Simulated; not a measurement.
# AlRu (Pm-3m): free strain along [001] against strain, fitted and tested on a withheld row

System: AlRu (Pm-3m), 1 Al and 1 Ru in the cell. From the study “AlRu (Pm-3m) under biaxial strain in the (001) plane”.

Method: DFT PBEsol, scalar-relativistic, plane waves, PAW; PAW set soft_1. Settings shared by all rows: cutoff 420 eV. The runs are without spin polarisation, although the cell has an odd electron count. The PAW files were made for PBE; the program adapts parts of them to the functional of the run, but their partial waves stay those of PBE, an approximation that was not tested in this session. Only the zone centre was solved, so an instability at another wavevector cannot show here.

Stress is positive in compression; energies are extrapolated to zero smearing, and E0 is that at rest; the edges not held and the atoms are relaxed in each cell; all runs use 16×16×16 k points and Methfessel-Paxton smearing of 0.2 eV.

The table, with one value held back:

| strain (%) | free strain along [001] (%) |
| --- | --- |
| -4 | 4.358 |
| -3 | 3.168 |
| -2 | 2.038 |
| -1 | 0.986 |
| 0 | 0.000 |
| 1 | ? |
| 2 | -1.803 |
| 3 | -2.612 |
| 4 | -3.354 |

Q: What free strain along [001] should the row at strain = 1 % hold? Fit a suitable law to the other rows.

**Law.** A free edge answers a strain in proportion at first, so a cubic holds the ratio and its change. In symbols, y = c0 + c1 x + c2 x² + c3 x³, both in %, with free strain along [001] in %.

**Fit.** Least squares on 8 rows gives c0 = -0.0059437, c1 = -0.96033, c2 = 0.031661 and c3 = -2.4186e-4.

| strain (%) | computed | fit | computed − fit |
| --- | --- | --- | --- |
| -4 | 4.358 | 4.3574 | 0.0006 |
| -3 | 3.168 | 3.1665 | 0.0015 |
| -2 | 2.038 | 2.0433 | -0.0053 |
| -1 | 0.986 | 0.9863 | -0.0003 |
| 0 | 0.000 | -0.0059 | 0.0059 |
| 2 | -1.803 | -1.8019 | -0.0011 |
| 3 | -2.612 | -2.6085 | -0.0035 |
| 4 | -3.354 | -3.3562 | 0.0022 |

At zero strain the ratio is −c1 = 0.96, which for a (001) plane of a cubic crystal is 2 C12/C11.

**Prediction.** At strain = 1 % the law predicts -0.9349 %. The computed value is -0.929 %, 0.0059 above the prediction (0.6 % of it). The row lies between fitted rows, so this is an interpolation. The miss is 1.8 times the rms residual of the fit, 0.0032.

Measured cost of this study's runs, whether or not they are used above (PBEsol, AlRu, 2 atoms, cutoff 420 eV), all on 4 threads of Arm Neoverse V1, shared host:

| run | k-mesh | runs | wall time |
| --- | --- | --- | --- |
| cell relaxation | 14×14×14 | 1 | 3.2 s |
| cell relaxation | 16×16×16 | 9 | 3.6 to 15 s each |
| DFPT phonons | 16×16×16 | 9 | 9.5 to 28 s each |

[Hosts, paths, dates, database ids (printed as entryN), source tags and the programs' standing remarks are cut or masked in the printed files.]
